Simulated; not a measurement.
**GdCo2Si2: which magnetic order is lowest**

Does GdCo2Si2 prefer parallel or opposed moments?

Calculated with an electronic-structure code; PBEsol with U = 6 eV on Gd f; plane-wave spin-polarised DFT, collinear, default PAW files, self-consistent single point.

## Step 1: The starting structure

The structure is tetragonal, space group I4/mmm (No. 139). The conventional cell has a = 3.871 Å, b = 3.871 Å, c = 9.767 Å, α = 90.00°, β = 90.00°, γ = 90.00°. Nearest to Gd lie 10 Si at 3.02 to 3.61 Å and 8 Co at 3.12 Å. Co has 4 Si at 2.26 Å and 4 Co at 2.74 Å and 4 Gd at 3.12 Å nearest. Nearest to Si lie 4 Co at 2.26 Å and 5 Si at 2.55 to 3.60 Å and 5 Gd at 3.02 to 3.61 Å. Farther neighbours are not listed.

## Step 2: Order 1, typed as ferro +++

A self-consistent run from these starting moments shows which magnetic state they lead to.

All moments start parallel, the simplest order.

Contents of input.yaml:

```yaml
crystal:
  lattice:
    - [-1.9353156923, 1.9353156923, 4.8835416174]
    - [1.9353156923, -1.9353156923, 4.8835416174]
    - [1.9353156923, 1.9353156923, -4.8835416174]
  atoms:
    - { symbol: Gd, position: [0.0, 0.0, 0.0], spin: 7.0 }
    - { symbol: Co, position: [0.25, 0.75, 0.5], spin: 2.0 }
    - { symbol: Co, position: [0.75, 0.25, 0.5], spin: 2.0 }
    - { symbol: Si, position: [0.36951624, 0.36951624, 0.0] }
    - { symbol: Si, position: [0.63048376, 0.63048376, 0.0] }
magnetization:
  spin_polarized: true
kpoints:
  mp_grid: { grid: [14, 14, 14] }
hamiltonian:
  xc: pbesol
  hubbard:
    sites: [{ species: Gd, l: f, u_eff: 6.0 }]
    projectors: ortho-atomic
scf:
  occupations: { method: fermi_dirac, width: 0.1 }
  lower_state_search: "off"
checkpoint:
  write: ground.run
  compress: false
  write_wavefunctions: false
  write_every: 100000
```

Started as:

```bash
$ dft run input.yaml --threads 4 --pin off --max-ram 8192MiB --backend cpu --events-out ev --progress --plain --runs-dir out
```

Numbers of over 12 decimals in the logs are rounded to 6 here.

Output:

```text
basis.fft_grid_basis auto: the FFT boxes are laid along the combinations [[1, 0, 1], [0, 1, 1], [0, 0, 1]] of the cell's own vectors, 3.871, 3.871 and 5.598 Å long. The dense box has 27×27×40 points. Along the cell's own vectors, as sized, it would have 40×40×40, 2.19 times as many. Of the 16 symmetry operations that the crystal satisfies within crystal.symmetry.tolerance (time reversal apart; of a slab, those that k [...]
Engine: dft, aarch64-unknown-linux-gnu
Pseudopotentials: kind: paw
Pseudopotential: Gd, paw, valence charge 18, recommended cutoff 420 eV (normal), Gd.paw
Pseudopotential: Co, paw, valence charge 17, recommended cutoff 420 eV (normal), Co.paw
Pseudopotential: Si, paw, valence charge 4, recommended cutoff 420 eV (normal), Si.paw
Functional definition: PBEsol
  exchange = pbesol_x
  correlation = pbesol_c
Crystal: 5 atoms, lattice volume = 73.164 Å³
Basis set: ecut = 420 eV, 1453 PW (Γ), FFT grids on a1+a3, a2+a3, a3
Bands: 43, of which v1, the nominal top of the filled ones, is band 30 counted from 1 (29 counted from 0)
Symmetry: 16 space group operations
Space group: I4/mmm (ITA 139), of the structure as read, at distance tolerance 4.2e-5 Å
Magnetic group: BNS 139.531 (UNI 1191), of the structure as read, at distance tolerance 4.2e-5 Å
k-points: 244 of 2744
Non-local potential: Gd, projectors of the file, l = 0: 3, l = 1: 2, l = 2: 2, l = 3: 3
Non-local potential: Co, projectors of the file, l = 0: 3, l = 1: 2, l = 2: 3, l = 3: 1
Non-local potential: Si, projectors of the file, l = 0: 2, l = 1: 2, l = 2: 2
PAW form: soft (Blöchl's): semilocal exchange-correlation on the pseudo side does not see the compensation charge
PAW frozen core: Gd, regenerated for the run's functional, and the local potential with it (the file was generated under x = pbe(κ = 0.804, μ = 0.219515), c = pbe(β = 0.066725))
PAW frozen core: Co, regenerated for the run's functional, and the local potential with it (the file was generated under x = pbe(κ = 0.804, μ = 0.219515), c = pbe(β = 0.066725))
PAW frozen core: Si, regenerated for the run's functional, and the local potential with it (the file was generated under x = pbe(κ = 0.804, μ = 0.219515), c = pbe(β = 0.066725))
PAW one-centre angular grid: Gd, 590 points (default); XC on 64 Gauss nodes
PAW one-centre angular grid: Co, 590 points (default); XC on 64 Gauss nodes
PAW one-centre angular grid: Si, 110 points (default); XC on 64 Gauss nodes
Initial density: superposition of atomic densities (chi_scale 0.1, normalization cell, long waves kept (reshape's long-wave potential 0.00 eV rms))
Starting moments: Σ|m| = 11 μB on 3 of 5 sites
Initial wavefunctions: pseudopotential atomic-orbital guess
Functional: x = pbesol(κ = 0.804, μ = 0.123457), c = pbesol(β = 0.046)
SCF iter   1: F=—  HF=-20658.523490 eV  |F-HF|=—  |Δ(HF+E_count)|=         —  Δρ=2.01e-1 (↑1.99e-1 ↓2.01e-1)  dr2=9.90e0  dr2_m=2.31e1  M=9.679 μB ∫|m|=10.023 μB  β_m=0.30  ethr=3.10e-3  ⟨swp⟩=6.4  Hψ=80084  notcnv=0
preconditioner: auto → Kerker (q_TF=auto, 2.640 Å⁻¹)  [metal: Δε(μ)=0.001 eV  Ē_g=9.952 eV  σ=0.100 eV  W_gap=0.00  n_scr=32 (ndim 8)  ℏωp=28.1 eV  f_vac=0.000  D(μ)=5.09/eV (n_scr^D=52)]
spin=Collinear: Kerker preconditioning applied to the charge; magnetization (m = ρ↑ − ρ↓) channel mixes plain (no charge-response kernel on spin).
SCF iter   2: F=—  HF=-20659.360821 eV  |F-HF|=—  |Δ(HF+E_count)|=   8.37e-1  Δρ=1.72e-1 (↑1.23e-1 ↓1.72e-1)  dr2=4.42e0  dr2_m=1.40e1  M=8.866 μB ∫|m|=9.173 μB  β_m=0.30  ethr=3.10e-3  ⟨swp⟩=2.9  Hψ=47490  notcnv=0  defer=1455
SCF iter   3: F=—  HF=-20660.008996 eV  |F-HF|=—  |Δ(HF+E_count)|=   6.48e-1  Δρ=1.11e-1 (↑9.95e-2 ↓1.11e-1)  dr2=5.43e-1  dr2_m=7.32e0  M=8.712 μB ∫|m|=9.063 μB  β_m=0.30  ethr=3.10e-3  ⟨swp⟩=2.3  Hψ=32872  notcnv=0  defer=1562
SCF iter   4: F=—  HF=-20660.445936 eV  |F-HF|=—  |Δ(HF+E_count)|=   4.37e-1  Δρ=8.31e-2 (↑7.77e-2 ↓8.31e-2)  dr2=1.42e-1  dr2_m=4.32e0  M=8.519 μB ∫|m|=8.864 μB  β_m=0.30  ethr=9.06e-4  ⟨swp⟩=2.6  Hψ=37094  notcnv=0  defer=1575
SCF iter   5: F=—  HF=-20660.713080 eV  |F-HF|=—  |Δ(HF+E_count)|=   2.67e-1  Δρ=6.38e-2 (↑5.95e-2 ↓6.38e-2)  dr2=8.74e-2  dr2_m=2.53e0  M=8.332 μB ∫|m|=8.670 μB  β_m=0.30  ethr=2.36e-4  ⟨swp⟩=2.6  Hψ=30062  notcnv=0  defer=1575
SCF iter   6: F=—  HF=-20660.860845 eV  |F-HF|=—  |Δ(HF+E_count)|=   1.48e-1  Δρ=4.96e-2 (↑4.96e-2 ↓4.51e-2)  dr2=2.07e-2  dr2_m=1.50e0  M=8.152 μB ∫|m|=8.490 μB  β_m=0.30  ethr=1.46e-4  ⟨swp⟩=2.7  Hψ=37284  notcnv=0  defer=1538
SCF iter   7: F=—  HF=-20660.963351 eV  |F-HF|=—  |Δ(HF+E_count)|=   1.03e-1  Δρ=4.02e-2 (↑4.02e-2 ↓3.53e-2)  dr2=2.05e-2  dr2_m=9.53e-1  M=8.004 μB ∫|m|=8.326 μB  β_m=0.30  ethr=3.45e-5  ⟨swp⟩=2.0  Hψ=32271  notcnv=0  defer=1494
SCF iter   8: F=—  HF=-20661.024959 eV  |F-HF|=—  |Δ(HF+E_count)|=   6.16e-2  Δρ=3.05e-2 (↑3.05e-2 ↓3.02e-2)  dr2=6.94e-4  dr2_m=6.17e-1  M=7.892 μB ∫|m|=8.192 μB  β_m=0.30  ethr=3.42e-5  ⟨swp⟩=2.0  Hψ=28366  notcnv=0  defer=1481
Mixer restart at iter 8: flushing history
spin-set hold released at iteration 8 (site moments contracting): the magnetisation degrees of freedom join the quasi-Newton model from the next iteration; the mixer history was flushed
SCF iter   9: F=—  HF=-20661.064871 eV  |F-HF|=—  |Δ(HF+E_count)|=   3.99e-2  Δρ=2.54e-2 (↑2.54e-2 ↓2.45e-2)  dr2=1.06e-3  dr2_m=4.17e-1  M=7.794 μB ∫|m|=8.074 μB  β_m=0.56  ethr=1.16e-6  ⟨swp⟩=2.2  Hψ=36849  notcnv=0  defer=1481
SCF iter  10: F=—  HF=-20661.148076 eV  |F-HF|=—  |Δ(HF+E_count)|=   8.32e-2  Δρ=1.26e-2 (↑4.65e-3 ↓1.26e-2)  dr2=3.43e-2  dr2_m=4.94e-2  M=7.469 μB ∫|m|=7.644 μB  β_m=0.82  ethr=1.16e-6  ⟨swp⟩=3.3  Hψ=46280  notcnv=0  defer=1482
SCF iter  11: F=—  HF=-20661.211384 eV  |F-HF|=—  |Δ(HF+E_count)|=   6.33e-2  Δρ=2.24e-2 (↑2.24e-2 ↓1.20e-2)  dr2=6.31e-1  dr2_m=1.92e-2  M=7.315 μB ∫|m|=7.454 μB  β_m=0.62  ethr=1.16e-6  ⟨swp⟩=3.7  Hψ=58450  notcnv=0  defer=1418  recentre
SCF iter  12: F=—  HF=-20661.160718 eV  |F-HF|=—  |Δ(HF+E_count)|=   5.07e-2  Δρ=1.79e-3 (↑1.79e-3 ↓1.51e-3)  dr2=2.05e-4  dr2_m=1.79e-3  M=7.261 μB ∫|m|=7.357 μB  β_m=0.81  ethr=1.16e-6  ⟨swp⟩=3.7  Hψ=50294  notcnv=0  defer=1411
SCF iter  13: F=—  HF=-20661.161739 eV  |F-HF|=—  |Δ(HF+E_count)|=   1.02e-3  Δρ=4.87e-4 (↑4.87e-4 ↓4.39e-4)  dr2=3.03e-5  dr2_m=1.35e-4  M=7.217 μB ∫|m|=7.301 μB  β_m=0.91  ethr=3.41e-7  ⟨swp⟩=2.1  Hψ=37990  notcnv=0  defer=1387
SCF iter  14: F=—  HF=-20661.161903 eV  |F-HF|=—  |Δ(HF+E_count)|=   1.65e-4  Δρ=9.00e-5 (↑9.00e-5 ↓8.13e-5)  dr2=1.00e-5  dr2_m=1.68e-6  M=7.199 μB ∫|m|=7.280 μB  β_m=0.87  ethr=5.05e-8  ⟨swp⟩=2.7  Hψ=35721  notcnv=0  defer=1386
SCF iter  15: F=—  HF=-20661.161901 eV  |F-HF|=—  |Δ(HF+E_count)|=   2.39e-6  Δρ=5.52e-5 (↑5.52e-5 ↓1.66e-5)  dr2=2.00e-6  dr2_m=4.76e-7  M=7.198 μB ∫|m|=7.279 μB  β_m=0.76  ethr=1.67e-8  ⟨swp⟩=2.0  Hψ=28149  notcnv=0  defer=1386
iter 16 met the thresholds in force, and the SCF goes on: an eigenvalue changes by 0.75 meV, over its tolerance of 0.50 meV (output.eigenvalues, Limitations)
SCF iter  16: F=-20661.161900 eV  HF=-20661.161900 eV  |F-HF|=4.03e-8  |Δ(HF+E_count)|=   1.00e-6  Δρ=1.08e-5 (↑1.08e-5 ↓7.21e-6)  dr2=9.32e-8  dr2_m=2.04e-8  M=7.199 μB ∫|m|=7.280 μB  β_m=0.80  ethr=1.67e-10  ⟨swp⟩=2.6  Hψ=62948  notcnv=0
SCF iter  17: F=-20661.161900 eV  HF=-20661.161900 eV  |F-HF|=1.64e-8  |Δ(HF+E_count)|=   6.75e-9  Δρ=4.03e-6 (↑4.03e-6 ↓3.30e-6)  dr2=2.11e-8  dr2_m=1.40e-9  M=7.199 μB ∫|m|=7.280 μB  ethr=1.55e-10  ⟨swp⟩=1.3  Hψ=50923  notcnv=0
SCF 1 converged in 17 iterations: F = -20661.161900 eV  dr2 = 2.11e-8
  greatest PAW one-centre occupation: 1.000 electrons in one spin orbital (limit 2), on the Co atom at site 2 (counted from 0), in its partial waves of l = 1
SCF converged after 17 iterations
an eigenvalue changed by more than its tolerance at an iteration that met the thresholds in force, so the SCF went on 1 time: the last check found none over its tolerance
Magnetization: 7.1988 μB (33.5994 up, 26.4006 down)
Absolute magnetization: 7.2841 μB (∫|ρ↑−ρ↓|, with the PAW one-centre terms)
Spin contamination: 0.0920 ħ² per cell (⟨S²⟩ above its minimum at these occupations)
Per-site moments (μB) at R_I (Å): [(7.062917, 1.245388), (0.00817058, 0.932295), (0.00817058, 0.932295), (-0.00797312, 0.932295), (-0.00797312, 0.932295)]
Free energy (F): -20661.161900 eV
Harris-Foulkes:  -20661.161900 eV  (|F-HF|=1.64e-8)
Internal energy: -20661.061108 eV  (E = F + TS)
E sigma→0 (E₀):  -20661.111504 eV
Entropy (-TS):   -0.100792 eV (-20.158 meV/atom)
Fermi energy:    14.973031 eV
--- Per-component energies (eV) ---
  E_band       = -534.003388
  E_kinetic    = 1409.441116
  E_local      = -9469.701610  (includes V_loc(G=0)·N_el)
  E_nonlocal   = 1249.513573
  E_hartree    = 4074.304953
  E_xc         = -664.374713
  E_vxc        = -765.368123  (∫ρ·V_xc dr)
  E_hubbard    = 0.116260  (on-site DFT+U / exact-exchange correction)
  E_vhub       = -20.838695  (the Hubbard potential's part of the band-sum identity)
  E_paw        = -10309.112061  (= ΣΔE_a)
  E_vpaw       = -1085.673940  (= ΣTr[D̂ρ^β])
  E_aug_tail   = 0.000098  (compensation charges beyond the density's cutoff)
  E_ewald      = -6952.349854
  E_core_change = 1.101131  (= ΣΔE_core)
  E_smearing   = -0.100792  (= −TS)
  E_closure    = -0.000000  (closes the sum)
  Σ components = -20661.161900   (vs F -20661.161900, Δ=0.00e0)
Occupation matrices written to <dir>
```

Wall time 37 s (4 threads of Arm Neoverse V2, shared host); peak memory 1.4 GiB; 2.4 min of CPU time.

Site moment by atom:

| atom | site moment (μB) |
| --- | --- |
| Gd1 | 7.06 |
| Co2 | 0.01 |
| Co3 | 0.01 |
| Si4 | -0.01 |
| Si5 | -0.01 |

The run ends ferromagnetic, with moments up to 7.06 μB; some typed moments fell under 0.15 μB.

## Step 3: Run 2 (ferri ++−)

Now an order with opposed moments, at the same cutoff and smearing.

input.yaml: that of step 2 with these lines changed.

```diff
@@ -8,3 +8,3 @@
     - { symbol: Co, position: [0.25, 0.75, 0.5], spin: 2.0 }
-    - { symbol: Co, position: [0.75, 0.25, 0.5], spin: 2.0 }
+    - { symbol: Co, position: [0.75, 0.25, 0.5], spin: -2.0 }
     - { symbol: Si, position: [0.36951624, 0.36951624, 0.0] }
@@ -28 +28,6 @@
   write_every: 100000
+output:
+  write_density: true
+  write_potential: true
+  elf: true
+  volumetric_format: npy
```

Output:

```text
[...]
Crystal: 5 atoms, lattice volume = 73.164 Å³
Basis set: ecut = 420 eV, 1453 PW (Γ)
Bands: 43, of which v1, the nominal top of the filled ones, is band 30 counted from 1 (29 counted from 0)
Symmetry: 8 space group operations
[...]
k-points: 244 of 2744 (time reversal used)
[...]
Starting moments: Σ|m| = 11 μB on 3 of 5 sites
[...]
SCF iter   1: F=—  HF=-20658.741047 eV  |F-HF|=—  |Δ(HF+E_count)|=         —  Δρ=2.19e-1 (↑1.88e-1 ↓2.19e-1)  dr2=1.07e1  dr2_m=2.39e1  M=7.394 μB ∫|m|=9.728 μB  β_m=0.30  ethr=3.10e-3  ⟨swp⟩=6.2  Hψ=80573  notcnv=0  defer=29
[...]
SCF iter  21: F=-20661.161890 eV  HF=-20661.161890 eV  |F-HF|=4.63e-8  |Δ(HF+E_count)|=   3.31e-9  Δρ=4.80e-6 (↑4.80e-6 ↓4.54e-6)  dr2=4.97e-8  dr2_m=4.51e-10  M=7.199 μB ∫|m|=7.280 μB  ethr=1.67e-10  ⟨swp⟩=2.1  Hψ=37725  notcnv=0
SCF 1 converged in 21 iterations: F = -20661.161890 eV  dr2 = 4.97e-8
[...]
SCF converged after 21 iterations
Magnetization: 7.1987 μB (33.5993 up, 26.4007 down)
Absolute magnetization: 7.2840 μB (∫|ρ↑−ρ↓|, with the PAW one-centre terms)
[...]
Per-site moments (μB) at R_I (Å): [(7.062911, 1.245388), (0.00812921, 0.932295), (0.00812447, 0.932295), (-0.0079698, 0.932295), (-0.0079698, 0.932295)]
Free energy (F): -20661.161890 eV
[...]
Internal energy: -20661.061097 eV  (E = F + TS)
E sigma→0 (E₀):  -20661.111494 eV
Entropy (-TS):   -0.100792 eV (-20.158 meV/atom)
Fermi energy:    14.973005 eV
[...]
--- Band table (eV; the first three rows and the last of 488) ---
  k-point 0 ↑: bands = [... 26 lower, 12.8953, 12.8953, 13.7058, 13.8028, 13.9308, 14.0826, 14.0826, 14.2824, ... 9 higher]
  k-point 1 ↑: bands = [... 26 lower, 12.6018, 13.0631, 13.6587, 13.8174, 13.9277, 14.0428, 14.0474, 14.2636, ... 9 higher]
  k-point 2 ↑: bands = [... 26 lower, 12.3025, 13.3299, 13.6025, 13.8104, 13.8873, 13.9363, 13.9632, 14.2481, ... 9 higher]
  k-point 243 ↓: bands = [... 26 lower, 15.1688, 16.0178, 18.1922, 18.3449, 18.4405, 18.4405, 18.4966, 18.4966, ... 9 higher]
Occupation matrices written to <dir>
```

Wall time 90 s (4 threads); peak memory 1.4 GiB.

Site moment by atom:

| atom | site moment (μB) |
| --- | --- |
| Gd1 | 7.06 |
| Co2 | 0.01 |
| Co3 | 0.01 |
| Si4 | -0.01 |
| Si5 | -0.01 |

The run ends ferromagnetic, with moments up to 7.06 μB; some typed moments fell under 0.15 μB.

Spin density in the ac plane of the conventional cell at fractional y = 0.000, with atoms of Gd and Co and Si within 0.2 Å of it.

Ten even steps from '_' (0 e/Å³) to '@' (13 e/Å³), each cell a mean:
```
##==..__________________::++
..__________________________
____________________________
____________________________
____________________________
____________________________
____________________________
____________________________
____________________________
____________________________
____________________________
____________________________
____________________________
____________________________
____________________________
____________________________
____________________________
____________________________
____________________________
____________________________
____________________________
____________________________
--..______________________::
@@++..__________________--##
```
Columns run along a (3.9 Å), rows up along c (9.8 Å), edges of the conventional cell, whose origin can differ from the input's. Atoms in or near the plane, at fractional coordinates: Gd at (0.00, 0.00), Co at (0.50, 0.25), Co at (0.50, 0.75), Si at (0.00, 0.37), Si at (0.00, 0.63).

Valence density in the ac plane of the conventional cell at fractional y = 0.000, with atoms of Gd and Co and Si within 0.2 Å of it. It is the smooth field of the valence electrons, not physical close to the nuclei.

Ten steps, logarithmic in the rise over the least value, from '0' (0 e/Å³) to '9' (41 e/Å³), each cell a mean:
```
76420000001356
44210000000234
11000000000011
00000111110000
00001356521000
00013699852100
11112589742111
01111234321110
00111111111100
00110000000110
11100000000011
11000000000011
11000000000011
11100000000111
00111000001100
00111111111110
11112356531111
00113699852110
00012589741000
00001234310000
00000011000000
22100000000112
65320000001245
76521000001467
```
Columns run along a (3.9 Å), rows up along c (9.8 Å), edges of the conventional cell, whose origin can differ from the input's. Atoms in or near the plane, at fractional coordinates: Gd at (0.00, 0.00), Co at (0.50, 0.25), Co at (0.50, 0.75), Si at (0.00, 0.37), Si at (0.00, 0.63).

ELF in the ac plane of the conventional cell at fractional y = 0.000, with atoms of Gd and Co and Si within 0.2 Å of it. It is the smooth field of the valence electrons, not physical close to the nuclei.

Values, 24 rows by 14 columns, each cell a mean:
```
0.58 0.75 0.79 0.58 0.22 0.11 0.17 0.20 0.14 0.12 0.35 0.71 0.81 0.69
0.76 0.72 0.58 0.31 0.15 0.19 0.30 0.33 0.26 0.16 0.18 0.44 0.65 0.75
0.34 0.29 0.20 0.15 0.20 0.28 0.32 0.33 0.31 0.25 0.17 0.15 0.23 0.31
0.10 0.12 0.15 0.20 0.22 0.22 0.21 0.21 0.21 0.22 0.22 0.18 0.13 0.10
0.22 0.23 0.24 0.20 0.19 0.31 0.48 0.53 0.40 0.24 0.18 0.22 0.24 0.23
0.40 0.40 0.35 0.21 0.25 0.55 0.87 0.94 0.77 0.39 0.20 0.27 0.38 0.40
0.47 0.53 0.53 0.34 0.26 0.46 0.76 0.84 0.66 0.36 0.26 0.43 0.54 0.50
0.28 0.40 0.60 0.59 0.36 0.26 0.30 0.32 0.29 0.30 0.46 0.62 0.51 0.33
0.37 0.30 0.51 0.69 0.58 0.39 0.27 0.24 0.31 0.46 0.66 0.64 0.40 0.30
0.35 0.35 0.52 0.68 0.63 0.51 0.40 0.38 0.43 0.56 0.67 0.64 0.45 0.33
0.64 0.64 0.65 0.61 0.51 0.39 0.31 0.29 0.34 0.44 0.56 0.64 0.66 0.64
0.80 0.76 0.67 0.54 0.39 0.27 0.20 0.18 0.22 0.31 0.45 0.60 0.71 0.78
0.77 0.74 0.68 0.57 0.43 0.31 0.23 0.22 0.26 0.35 0.49 0.62 0.70 0.76
0.49 0.52 0.61 0.65 0.57 0.46 0.37 0.35 0.40 0.50 0.61 0.64 0.57 0.50
0.36 0.30 0.50 0.69 0.64 0.48 0.37 0.34 0.41 0.55 0.69 0.63 0.39 0.30
0.32 0.33 0.54 0.67 0.50 0.32 0.23 0.21 0.25 0.37 0.60 0.65 0.44 0.28
0.36 0.47 0.58 0.49 0.30 0.33 0.48 0.53 0.40 0.28 0.36 0.57 0.56 0.42
0.48 0.49 0.45 0.27 0.26 0.55 0.87 0.94 0.76 0.39 0.22 0.35 0.48 0.49
0.33 0.33 0.30 0.20 0.22 0.46 0.77 0.84 0.66 0.35 0.18 0.24 0.31 0.33
0.15 0.17 0.21 0.21 0.19 0.22 0.29 0.32 0.28 0.21 0.19 0.21 0.19 0.16
0.13 0.12 0.13 0.17 0.23 0.25 0.25 0.24 0.25 0.24 0.21 0.15 0.13 0.13
0.55 0.48 0.33 0.17 0.17 0.26 0.34 0.37 0.31 0.22 0.15 0.24 0.40 0.52
0.77 0.79 0.72 0.44 0.16 0.14 0.24 0.28 0.20 0.13 0.25 0.58 0.76 0.78
0.36 0.70 0.82 0.64 0.24 0.10 0.14 0.17 0.12 0.12 0.41 0.75 0.80 0.54
```
Columns run along a (3.9 Å), rows up along c (9.8 Å), edges of the conventional cell, whose origin can differ from the input's. Atoms in or near the plane, at fractional coordinates: Gd at (0.00, 0.00), Co at (0.50, 0.25), Co at (0.50, 0.75), Si at (0.00, 0.37), Si at (0.00, 0.63).

(Part 1 of 2 ends here.)

[Logs and program files are shortened in this print: banners, set-up blocks, solver, clock and traceback lines can be left out without a mark of their own.]

[Logs are printed without paths, hosts, clocks, repeated set-up lines and the standing remarks that a program may print on its own settings, such as how far it seeks lower states.]

[Hosts, paths, dates, database ids (printed as entryN), source tags and the programs' standing remarks are cut or masked in the printed files.]

[Where a cell is said to come from a database of computed structures, the database is the Materials Project.]
